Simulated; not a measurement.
# The (110) face of CsCl-type AlCo (20-atom slab): surface electronic structure, part 3 of 3

Wanted: the bands by layer, the work function or ionisation potential, and valence spectra of the (110) face of CsCl-type AlCo (20-atom slab).

DFT, PBEsol, plane-wave PAW, scalar-relativistic; PAW set soft_1.

So far, work function, upper face (eV): step 2 (relaxing the atoms) 4.96.

### Step 3. Layer-resolved bands, DOS and potential (continued)

The planar mean, electrostatic potential oscillates, so the rows of the table below give means over windows of 1.98 Å about each position, cut where the curve ends. Its maxima inside the range that stand out by 2 % of the span (Å: eV): 9.1: -1.80, 11.0: -2.11, 13.0: -2.09, 15.0: -2.16, 17.0: -2.17, 19.0: -2.16, 20.9: -2.09, 22.9: -2.11, 24.9: -1.80. Its minima: 8.2: -11.9, 10.0: -11.8, 12.0: -11.9, 14.0: -12.0, 16.0: -12.0, 18.0: -12.0, 19.9: -12.0, 21.9: -11.9, 23.9: -11.8, 25.7: -11.9.

From the Fermi level. Planar mean, electrostatic potential against z; means over each step:

| z (Å) | planar mean, electrostatic potential (eV) |
| --- | --- |
| 0.99 | 4.93 |
| 2.97 | 4.93 |
| 4.95 | 4.87 |
| 6.93 | -1.24 |
| 8.91 | -7.80 |
| 10.89 | -7.93 |
| 12.87 | -8.05 |
| 14.85 | -8.09 |
| 16.83 | -8.11 |
| 18.81 | -8.10 |
| 20.79 | -8.05 |
| 22.77 | -7.95 |
| 24.75 | -7.81 |
| 26.73 | -3.54 |
| 28.71 | 4.80 |
| 30.69 | 4.93 |
| 32.67 | 4.93 |

Shapes are the site's partial DOS without matrix elements, which overweights lines from ligand s bands. The intensity by emission energy less the core level's binding energy, zero at the Fermi level; read off at these points; values in % of the unpolarised maximum:

| emission energy less the core level's binding energy (eV) | Al K-beta | Al K-beta, E along x | Al K-beta, E along y | Al K-beta, E along z | Al L2,3 | Co L-alpha |
| --- | --- | --- | --- | --- | --- | --- |
| -12.0 | 1.89 | 1.93 | 1.87 | 1.87 | 2.06 | 0.236 |
| -11.0 | 4.35 | 4.41 | 4.27 | 4.37 | 10.1 | 0.302 |
| -10.0 | 11.2 | 11.4 | 11.1 | 11.2 | 25.3 | 0.412 |
| -9.0 | 20.3 | 20.8 | 20.0 | 20.0 | 37.1 | 0.623 |
| -8.0 | 29.5 | 30.4 | 28.9 | 29.2 | 51.8 | 1.05 |
| -7.0 | 37.8 | 39.4 | 36.8 | 37.1 | 71.0 | 2.00 |
| -6.0 | 46.3 | 49.3 | 44.9 | 44.8 | 96.7 | 4.31 |
| -5.0 | 54.7 | 58.7 | 53.0 | 52.3 | 79.1 | 7.91 |
| -4.0 | 79.8 | 83.2 | 82.2 | 74.0 | 49.2 | 16.3 |
| -3.2 | 99.0 | 107 | 103 | 87.2 | 31.5 | 32.5 |
| -3.0 | 99.9 | 107 | 103 | 89.6 | 23.3 | 37.5 |
| -2.7 | 96.6 | 99.1 | 97.2 | 93.4 | 13.2 | 43.6 |
| -2.0 | 63.7 | 59.7 | 59.5 | 71.8 | 13.7 | 63.0 |
| -1.0 | 52.1 | 43.1 | 59.6 | 53.5 | 9.11 | 90.7 |
| 0.0 | 20.7 | 15.0 | 24.4 | 19.3 | 3.93 | 21.4 |
| 1.0 | 3.88 | 3.41 | 4.20 | 3.81 | 0.503 | 3.79 |

Broadened DOS, unweighted empty DOS against E, zero at the Fermi level; read off at these points:

E (eV), broadened DOS, unweighted empty DOS (states/eV/cell) and a bar:
```
    -0.93        0.0 
    -0.82        0.0 
    -0.62        0.0 
    -0.53        0.1 
    -0.33        0.7 ##
    -0.23        1.6 ####
    -0.03        5.0 #############
     0.07        7.3 ###################
     0.17        9.4 ########################
     0.38       11.7 ##############################
     0.47       11.8 ##############################
     0.68       10.9 ############################
     0.78       10.2 ##########################
     0.97        8.8 ######################
     1.07        8.2 #####################
     1.18        7.6 ###################
     1.38        6.7 #################
     1.48        6.3 ################
     1.68        5.5 ##############
     1.77        5.2 #############
     1.98        4.5 ###########
     2.08        4.2 ###########
```

The spectra weight each projected shell by its atomic cross section (Dirac–Hartree–Slater) and angular factor, for unpolarised light with the analyser at 45° from the beam. Broadening, on top of any smearing of the DOS itself: a Gaussian of 0.2 eV and a Lorentzian of 0.2 eV plus 0.05 times the binding energy (full widths), Fermi edge at 300 K. Each atom is damped by exp[−depth/(λ cos θ)], θ = 75° from the normal, λ from the universal curve. Curves are cut 10 eV under the photon energy, above any shell that the free atom's threshold puts out of reach, or at the lower edge of the window: 11.2 eV at 21.2 eV, 13 eV at 60 eV, 13 eV at 1486.7 eV, 13 eV at 5414.7 eV and 13 eV at 5950 eV. A star in tables and legends marks shells that hold the states left over by the projection (1.5 % of the filled ones), a stand-in for orbitals that the files don't project on. Dipole terms alone, which is rough above 3 keV; no background, satellites or final-state effects.

How the area divides among the shells (%):

| shell | 21.2 eV | 60 eV | 1486.7 eV | 5414.7 eV | 5950 eV |
| --- | --- | --- | --- | --- | --- |
| Al 3s | 1.8 | 0.8 | 5.8 | 20.4 | 21.9 |
| Al 3p | 2.6 | 1.5 | 1.9 | 2.2 | 2.2 |
| Co 4s | 0.3 | 0.2 | 2.9 | 18.1 | 20.2 |
| Co 3d | 94.9 | 97.4 | 88.8 | 58.0 | 54.4 |

Cross sections used, in Mb an electron:

| shell | 21.2 eV | 60 eV | 1486.7 eV | 5414.7 eV | 5950 eV |
| --- | --- | --- | --- | --- | --- |
| Al 3s | 0.15 | 0.11 | 3.5e-4 | 1.3e-5 | 1.0e-5 |
| Al 3p | 0.070 | 0.084 | 4.0e-5 | 4.4e-7 | 3.1e-7 |
| Co 4s | 0.043 | 0.044 | 3.4e-4 | 2.2e-5 | 1.8e-5 |
| Co 3d | 0.70 | 1.2 | 5.2e-4 | 3.3e-6 | 2.2e-6 |

Regions along c: top from 23.0 to 30.1 Å, middle from 13.9 to 20.1 Å.

The largest force component on a free atom is 0.023 eV/Å, so the atoms are at rest for these settings too. The starting moments died away, so the state found is non-magnetic. At the Fermi level the DOS is 8.98 states/eV a cell, and on the broadened curves Co 3d holds 75 % of the total there.

### Step 4. Outcome

```json
{"work function": "4.93 eV", "Co 3d centre of the filled part above −10 eV, from the plotted curve, middle": "-2.12 eV", "Co 3d centre of the filled part above −10 eV, from the plotted curve, layer 3": "-2.02 eV", "Co 3d centre of the filled part above −10 eV, from the plotted curve, layer 1": "-1.41 eV"}
```

What this shows: The Fermi level of the (110) face of CsCl-type AlCo (20-atom slab) lies 4.93 eV below the vacuum. Only the strongest levels a point were stored, too few to count surface states. At 21.2 eV the valence spectrum has its highest listed peak within 10.8 eV at 1.1 eV (Co 3d). At 1486.7 eV the valence spectrum has its highest listed peak within 12.6 eV at 1.2 eV (Co 3d). The shell named is the one with most of the intensity, cross sections included, not always the one with most states there. In the main run, from 1486.7 eV towards hard X-rays the Co 4s share grows by 17 points, as its cross section falls more slowly with photon energy than those of the shells it gains on. The structure comes from a computed Materials Project entry, not from a measurement.

Measured cost of the runs behind these results (PBEsol, spin-polarised, AlCo, 20 atoms, cutoff 420 eV), all on 4 threads of Intel Xeon at 2.50GHz (Skylake/Cascade Lake), shared host:

| run | k-mesh | wall time |
| --- | --- | --- |
| relaxation of atoms | 10×8×1 | 17 min |
| SCF, states at listed k-points and DOS | 14×10×1 | 9.9 min |

[Logs are printed without paths, hosts, clocks, repeated set-up lines and the standing remarks that a program may print on its own settings, such as how far it seeks lower states.]

[Hosts, paths, dates, database ids (printed as entryN), source tags and the programs' standing remarks are cut or masked in the printed files.]

[Maps of the electrostatic potential energy from the program leave out the sawtooth potential of an applied field or a dipole correction, so their vacuum need not be flat; work functions include it.]
